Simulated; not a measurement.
**Collinear magnetic orders of RbFeO2**

Aim: find out whether RbFeO2 carries moments, and which collinear order costs least.

Main program and level: unnamed code; LDA with U = 4.5 eV on Fe d; plane-wave spin-polarised DFT, collinear, default PAW files, self-consistent single point.

Report form: the programs' logs are mostly left out.

In doubt: warnings of the run leave room for a lower electronic state (step 2), so energies may not be the lowest and differences between runs may mislead.

## (1) Set-up

It takes space group Fd-3m (No. 227, cubic). The conventional cell has a = 8.593 Å, b = 8.593 Å, c = 8.593 Å, α = 90.00°, β = 90.00°, γ = 90.00°. Nearest to Rb lie 12 O at 3.56 Å and 4 Rb at 3.72 Å and 4 Fe at 3.72 Å. Nearest to Fe lie 4 O at 1.86 Å. O has 2 Fe at 1.86 Å and 6 Rb at 3.56 Å nearest. Farther neighbours and most contacts between anions are not listed.

## (2) Run 1 (ferro ++)

The first start has every moment pointing the same way.

input.yaml

```yaml
crystal:
  lattice:
    - [0.0, 4.2965015, 4.2965015]
    - [4.2965015, 0.0, 4.2965015]
    - [4.2965015, 4.2965015, 0.0]
  atoms:
    - { symbol: Rb, position: [0.5, 0.5, 0.5] }
    - { symbol: Rb, position: [0.25, 0.25, 0.25] }
    - { symbol: Fe, position: [0.75, 0.75, 0.75], spin: 4.0 }
    - { symbol: Fe, position: [0.0, 0.0, 0.0], spin: 4.0 }
    - { symbol: O, position: [0.87500033, 0.87500033, 0.374999] }
    - { symbol: O, position: [0.87500033, 0.374999, 0.87500033] }
    - { symbol: O, position: [0.374999, 0.87500033, 0.87500033] }
    - { symbol: O, position: [0.87500033, 0.87500033, 0.87500033] }
magnetization:
  spin_polarized: true
kpoints:
  mp_grid: { grid: [6, 6, 6] }
hamiltonian:
  xc: lda
  hubbard:
    sites: [{ species: Fe, l: d, u_eff: 4.5 }]
    projectors: ortho-atomic
scf:
  occupations: { method: fermi_dirac, width: 0.1 }
checkpoint:
  write: ground.run
  compress: false
  write_wavefunctions: false
  write_every: 100000
```

On the command line:

```bash
$ dft run input.yaml --threads 4 --pin off --max-ram 8192MiB --backend cpu --events-out ev --progress --plain --runs-dir out
```

The job ended after 6.7 s (4 threads of Arm Neoverse V1, shared host; peak memory 0.65 GiB).

Site moment by atom:

```
atom  site moment (μB)
 Rb1              0.00
 Rb2              0.00
 Fe3              3.70
 Fe4              3.70
  O5              0.32
  O6              0.32
  O7              0.32
  O8              0.32
```

The run ends ferromagnetic, with moments up to 3.70 μB.

## (3) Run 2 (antiferro +−)

Opposed moments come next; the k mesh has the same density, so that energies compare.

The shells start from the occupation matrices of the lowest run so far, in the hope that the orders share one orbital state.

input.yaml

```yaml
crystal:
  lattice:
    - [0.0, 4.2965015, 4.2965015]
    - [4.2965015, 0.0, 4.2965015]
    - [4.2965015, 4.2965015, 0.0]
  atoms:
    - { symbol: Rb, position: [0.5, 0.5, 0.5] }
    - { symbol: Rb, position: [0.25, 0.25, 0.25] }
    - { symbol: Fe, position: [0.75, 0.75, 0.75], spin: 4.0 }
    - { symbol: Fe, position: [0.0, 0.0, 0.0], spin: -4.0 }
    - { symbol: O, position: [0.87500033, 0.87500033, 0.374999] }
    - { symbol: O, position: [0.87500033, 0.374999, 0.87500033] }
    - { symbol: O, position: [0.374999, 0.87500033, 0.87500033] }
    - { symbol: O, position: [0.87500033, 0.87500033, 0.87500033] }
magnetization:
  spin_polarized: true
kpoints:
  mp_grid: { grid: [6, 6, 6] }
hamiltonian:
  xc: lda
  hubbard:
    occupation_matrices:
      a2_more:
        matrix:
          - [0.9969, 0.0, 0.0, 0.0, 0.0]
          - [0.0, 0.9939, 0.0, 0.0, 0.0]
          - [0.0, 0.0, 0.9939, 0.0, 0.0]
          - [0.0, 0.0, 0.0, 0.9969, 0.0]
          - [0.0, 0.0, 0.0, 0.0, 0.9939]
      a2_less:
        matrix:
          - [0.1659, 0.0, 0.0, 0.0, 0.0]
          - [0.0, 0.2349, 0.0, 0.0, 0.0]
          - [0.0, 0.0, 0.2349, 0.0, 0.0]
          - [0.0, 0.0, 0.0, 0.1659, 0.0]
          - [0.0, 0.0, 0.0, 0.0, 0.2349]
      a3_more:
        matrix:
          - [0.9969, 0.0, 0.0, 0.0, 0.0]
          - [0.0, 0.9939, 0.0, 0.0, 0.0]
          - [0.0, 0.0, 0.9939, 0.0, 0.0]
          - [0.0, 0.0, 0.0, 0.9969, 0.0]
          - [0.0, 0.0, 0.0, 0.0, 0.9939]
      a3_less:
        matrix:
          - [0.1659, 0.0, 0.0, 0.0, 0.0]
          - [0.0, 0.2349, 0.0, 0.0, 0.0]
          - [0.0, 0.0, 0.2349, 0.0, 0.0]
          - [0.0, 0.0, 0.0, 0.1659, 0.0]
          - [0.0, 0.0, 0.0, 0.0, 0.2349]
    sites:
      - { site: 2, l: d, u_eff: 4.5, starting_ns: [{ spin: up, occupation_matrix: a2_more }, { spin: down, occupation_matrix: a2_less }] }
      - { site: 3, l: d, u_eff: 4.5, starting_ns: [{ spin: up, occupation_matrix: a3_less }, { spin: down, occupation_matrix: a3_more }] }
    projectors: ortho-atomic
scf:
  occupations: { method: fermi_dirac, width: 0.1 }
  lower_state_search: "off"
checkpoint:
  write: ground.run
  compress: false
  write_wavefunctions: false
  write_every: 100000
```

It took 11 s on 4 threads; peak memory 0.59 GiB.

Site moment by atom:

```
atom  site moment (μB)
 Rb1             -0.01
 Rb2              0.01
 Fe3              3.52
 Fe4             -3.52
  O5              0.00
  O6              0.00
  O7              0.00
  O8              0.00
```

The run ends antiferromagnetic, with moments up to 3.52 μB, 117 meV an atom below the first run in free energy.

## (4) Run 3 (antiferro q=(0,0,1/2) +−+−)

Wavevectors q are in fractions of the reciprocal vectors of the first cell as typed.

To compare like with like, the orbital state of the lowest run so far is carried over.

This order needs a doubled cell of 16 atoms.

input.yaml

```yaml
crystal:
  lattice:
    - [0.0, 4.2965015, 4.2965015]
    - [4.2965015, 0.0, 4.2965015]
    - [8.593003, 8.593003, 0.0]
  atoms:
    - { symbol: Rb, position: [0.5, 0.5, 0.25] }
    - { symbol: Rb, position: [0.5, 0.5, 0.75] }
    - { symbol: Rb, position: [0.25, 0.25, 0.125] }
    - { symbol: Rb, position: [0.25, 0.25, 0.625] }
    - { symbol: Fe, position: [0.75, 0.75, 0.375], spin: 4.0 }
    - { symbol: Fe, position: [0.75, 0.75, 0.875], spin: -4.0 }
    - { symbol: Fe, position: [0.0, 0.0, 0.0], spin: 4.0 }
    - { symbol: Fe, position: [0.0, 0.0, 0.5], spin: -4.0 }
    - { symbol: O, position: [0.87500033, 0.87500033, 0.1874995] }
    - { symbol: O, position: [0.87500033, 0.87500033, 0.6874995] }
    - { symbol: O, position: [0.87500033, 0.374999, 0.437500165] }
    - { symbol: O, position: [0.87500033, 0.374999, 0.937500165] }
    - { symbol: O, position: [0.374999, 0.87500033, 0.437500165] }
    - { symbol: O, position: [0.374999, 0.87500033, 0.937500165] }
    - { symbol: O, position: [0.87500033, 0.87500033, 0.437500165] }
    - { symbol: O, position: [0.87500033, 0.87500033, 0.937500165] }
magnetization:
  spin_polarized: true
kpoints:
  mp_grid: { grid: [6, 6, 3] }
hamiltonian:
  xc: lda
  hubbard:
    occupation_matrices:
      a2_more:
        matrix:
          - [0.9941, 0.0, 0.0, 0.0, 0.0]
          - [0.0, 0.9857, 0.0, 0.0, 0.0]
          - [0.0, 0.0, 0.9857, 0.0, 0.0]
          - [0.0, 0.0, 0.0, 0.9941, 0.0]
          - [0.0, 0.0, 0.0, 0.0, 0.9857]
      a2_less:
        matrix:
          - [0.1736, 0.0, 0.0, 0.0, 0.0]
          - [0.0, 0.2773, 0.0, 0.0, 0.0]
          - [0.0, 0.0, 0.2773, 0.0, 0.0]
          - [0.0, 0.0, 0.0, 0.1736, 0.0]
          - [0.0, 0.0, 0.0, 0.0, 0.2773]
      a3_more:
        matrix:
          - [0.9941, 0.0, 0.0, 0.0, 0.0]
          - [0.0, 0.9857, 0.0, 0.0, 0.0]
          - [0.0, 0.0, 0.9857, 0.0, 0.0]
          - [0.0, 0.0, 0.0, 0.9941, 0.0]
          - [0.0, 0.0, 0.0, 0.0, 0.9857]
      a3_less:
        matrix:
          - [0.1736, 0.0, 0.0, 0.0, 0.0]
          - [0.0, 0.2773, 0.0, 0.0, 0.0]
          - [0.0, 0.0, 0.2773, 0.0, 0.0]
          - [0.0, 0.0, 0.0, 0.1736, 0.0]
          - [0.0, 0.0, 0.0, 0.0, 0.2773]
    sites:
      - { site: 4, l: d, u_eff: 4.5, starting_ns: [{ spin: up, occupation_matrix: a2_more }, { spin: down, occupation_matrix: a2_less }] }
      - { site: 5, l: d, u_eff: 4.5, starting_ns: [{ spin: up, occupation_matrix: a2_less }, { spin: down, occupation_matrix: a2_more }] }
      - { site: 6, l: d, u_eff: 4.5, starting_ns: [{ spin: up, occupation_matrix: a3_more }, { spin: down, occupation_matrix: a3_less }] }
      - { site: 7, l: d, u_eff: 4.5, starting_ns: [{ spin: up, occupation_matrix: a3_less }, { spin: down, occupation_matrix: a3_more }] }
    projectors: ortho-atomic
scf:
  occupations: { method: fermi_dirac, width: 0.1 }
  lower_state_search: "off"
checkpoint:
  write: ground.run
  compress: false
  write_wavefunctions: false
  write_every: 100000
```

Wall time 17 s (4 threads); peak memory 1.5 GiB; 65 s of CPU time.

Site moment by atom:

```
atom  site moment (μB)
 Rb1              0.00
 Rb2              0.00
 Rb3              0.00
 Rb4              0.00
 Fe5              3.55
 Fe6             -3.55
 Fe7              3.55
 Fe8             -3.55
  O9              0.27
 O10             -0.27
 O11              0.00
 O12              0.00
 O13              0.00
 O14              0.00
 O15              0.00
 O16              0.00
```

The run ends antiferromagnetic, with moments up to 3.55 μB, 91.1 meV an atom below the first run in free energy.

## (5) Run 4 (antiferro q=(0,1/2,1/2) +−+−)

A self-consistent run from these starting moments shows which magnetic state they lead to.

The shells start from the occupation matrices of the lowest run so far, in the hope that the orders share one orbital state.

The cell is doubled to 16 atoms to hold this order.

This run holds the same structure in another cell (b 6.076 → 12.152 Å, c 12.152 → 10.524 Å, α 60.0 → 30.0°, β 60.0 → 54.7°).

input.yaml, the sections that differ from step 4:

```yaml
crystal:
  lattice:
    - [0.0, 4.2965015, 4.2965015]
    - [8.593003, 0.0, 8.593003]
    - [8.593003, 4.2965015, 4.2965015]
  atoms:
    - { symbol: Rb, position: [0.5, 0.0, 0.5] }
    - { symbol: Rb, position: [0.5, 0.5, 0.5] }
    - { symbol: Rb, position: [0.25, 0.0, 0.25] }
    - { symbol: Rb, position: [0.25, 0.5, 0.25] }
    - { symbol: Fe, position: [0.75, 0.0, 0.75], spin: 4.0 }
    - { symbol: Fe, position: [0.75, 0.5, 0.75], spin: -4.0 }
    - { symbol: Fe, position: [0.0, 0.0, 0.0], spin: 4.0 }
    - { symbol: Fe, position: [0.0, 0.5, 0.0], spin: -4.0 }
    - { symbol: O, position: [0.87500033, 0.250000665, 0.374999] }
    - { symbol: O, position: [0.87500033, 0.750000665, 0.374999] }
    - { symbol: O, position: [0.87500033, 0.749999335, 0.87500033] }
    - { symbol: O, position: [0.87500033, 0.249999335, 0.87500033] }
    - { symbol: O, position: [0.374999, 0.0, 0.87500033] }
    - { symbol: O, position: [0.374999, 0.5, 0.87500033] }
    - { symbol: O, position: [0.87500033, 0.0, 0.87500033] }
    - { symbol: O, position: [0.87500033, 0.5, 0.87500033] }
kpoints:
  mp_grid: { grid: [6, 3, 6] }
# magnetization, hamiltonian, scf, checkpoint: as in step 4
```

It took 35 s on 4 threads; peak memory 2.1 GiB; 2.3 min of CPU time.

The run ends antiferromagnetic, with moments up to 3.60 μB, 63.3 meV an atom below the first run in free energy.

## (6) Run 5 (ferro ++)

The density is converged from the given moments; the state reached depends on that start.

The same order again, its shells started from the orbital state of the lowest run.

input.yaml

```yaml
crystal:
  lattice:
    - [0.0, 4.2965015, 4.2965015]
    - [4.2965015, 0.0, 4.2965015]
    - [4.2965015, 4.2965015, 0.0]
  atoms:
    - { symbol: Rb, position: [0.5, 0.5, 0.5] }
    - { symbol: Rb, position: [0.25, 0.25, 0.25] }
    - { symbol: Fe, position: [0.75, 0.75, 0.75], spin: 4.0 }
    - { symbol: Fe, position: [0.0, 0.0, 0.0], spin: 4.0 }
    - { symbol: O, position: [0.87500033, 0.87500033, 0.374999] }
    - { symbol: O, position: [0.87500033, 0.374999, 0.87500033] }
    - { symbol: O, position: [0.374999, 0.87500033, 0.87500033] }
    - { symbol: O, position: [0.87500033, 0.87500033, 0.87500033] }
magnetization:
  spin_polarized: true
kpoints:
  mp_grid: { grid: [6, 6, 6] }
hamiltonian:
  xc: lda
  hubbard:
    occupation_matrices:
      a2_more:
        matrix:
          - [0.9941, 0.0, 0.0, 0.0, 0.0]
          - [0.0, 0.9857, 0.0, 0.0, 0.0]
          - [0.0, 0.0, 0.9857, 0.0, 0.0]
          - [0.0, 0.0, 0.0, 0.9941, 0.0]
          - [0.0, 0.0, 0.0, 0.0, 0.9857]
      a2_less:
        matrix:
          - [0.1736, 0.0, 0.0, 0.0, 0.0]
          - [0.0, 0.2773, 0.0, 0.0, 0.0]
          - [0.0, 0.0, 0.2773, 0.0, 0.0]
          - [0.0, 0.0, 0.0, 0.1736, 0.0]
          - [0.0, 0.0, 0.0, 0.0, 0.2773]
      a3_more:
        matrix:
          - [0.9941, 0.0, 0.0, 0.0, 0.0]
          - [0.0, 0.9857, 0.0, 0.0, 0.0]
          - [0.0, 0.0, 0.9857, 0.0, 0.0]
          - [0.0, 0.0, 0.0, 0.9941, 0.0]
          - [0.0, 0.0, 0.0, 0.0, 0.9857]
      a3_less:
        matrix:
          - [0.1736, 0.0, 0.0, 0.0, 0.0]
          - [0.0, 0.2773, 0.0, 0.0, 0.0]
          - [0.0, 0.0, 0.2773, 0.0, 0.0]
          - [0.0, 0.0, 0.0, 0.1736, 0.0]
          - [0.0, 0.0, 0.0, 0.0, 0.2773]
    sites:
      - { site: 2, l: d, u_eff: 4.5, starting_ns: [{ spin: up, occupation_matrix: a2_more }, { spin: down, occupation_matrix: a2_less }] }
      - { site: 3, l: d, u_eff: 4.5, starting_ns: [{ spin: up, occupation_matrix: a3_more }, { spin: down, occupation_matrix: a3_less }] }
    projectors: ortho-atomic
scf:
  occupations: { method: fermi_dirac, width: 0.1 }
  lower_state_search: "off"
checkpoint:
  write: ground.run
  compress: false
  write_wavefunctions: false
  write_every: 100000
```

It took 7.5 s on 4 threads; peak memory 0.67 GiB; 29 s of CPU time.

The run ends ferromagnetic, with moments up to 3.70 μB.

It ends on the same state as the earlier run of this order.

## (7) The states side by side

Lowest of the starts tried; no proof of the ground state. Ranking, by row:

```
                 typed order        final state  order kept  energy over the lowest (meV an atom)  energy (meV a magnetic atom)  largest moment (μB)  net moment (μB a cell)  atoms
                antiferro +-  antiferromagnetic         yes                                     0                             0                3.516                       0      8
  antiferro q=(0,0,1/2) +-+-  antiferromagnetic         yes                                 25.63                         102.5                3.554                       0     16
antiferro q=(0,1/2,1/2) +-+-  antiferromagnetic         yes                                 53.45                         213.8                3.597                       0     16
                    ferro ++      ferromagnetic         yes                                 116.7                         466.9                3.702                   9.998      8
```

## (8) Against a Heisenberg model

Couplings from a run on the lowest state (constrained moments), the nearest shells, then any above a tenth of the largest J:

```
 pair  distance (Å)  mean J (meV)  range within the shell (meV)
Fe–Fe          3.72         -48.0                             0
Fe–Fe          6.08         0.141                             0
Fe–Fe          7.12       -0.0204                             0
Fe–Fe          8.59       -0.0146                             0
Fe–Fe          9.36      -0.00321                             0
```

With E = −Σ J e·e over ordered pairs, summed pair by pair out to 10.52 Å, the orders cost (meV a magnetic atom):

```
                 typed order  self-consistent  from the couplings
                antiferro +-              0.0                 0.0
  antiferro q=(0,0,1/2) +-+-            102.5                97.9
antiferro q=(0,1/2,1/2) +-+-            213.8               194.6
                    ferro ++            466.9               384.6
```

## (9) Results

| Property | Result |
| --- | --- |
| lowest state found | antiferromagnetic (typed antiferro +−) |
| largest site moment in that state | 3.52 μB |
| net moment a cell in that state | 0 μB |
| next state | antiferromagnetic, 103 meV a magnetic atom higher |

**Reading.** Of the runs that finished, the antiferromagnetic state from the start «antiferro +−» lies lowest, with moments up to 3.52 μB, 103 meV a magnetic atom below the next, another antiferromagnetic state. The moments on Fe change by no more than 6 % between the orders, so they keep their size. The couplings rank the orders as the self-consistent runs do; the largest miss is 82.3 meV, on an order at 467 meV.

To bear in mind: Only 4 distinct end states were reached, which is no proof of the ground state: further patterns and wavevectors are not in the ranking. The cell is a computed entry of a database, at its computed volume; whether it is the phase that this substance takes at low temperature was not checked, so the results belong to this structure alone. The program's own search for lower states was off in the run that this rests on.

[Logs and program files are shortened in this print: banners, set-up blocks, solver, clock and traceback lines can be left out without a mark of their own.]

[Logs are printed without paths, hosts, clocks, repeated set-up lines and the standing remarks that a program may print on its own settings, such as how far it seeks lower states.]

[Hosts, paths, dates, database ids (printed as entryN), source tags and the programs' standing remarks are cut or masked in the printed files.]

[Where a cell is said to come from a database of computed structures, the database is the Materials Project.]
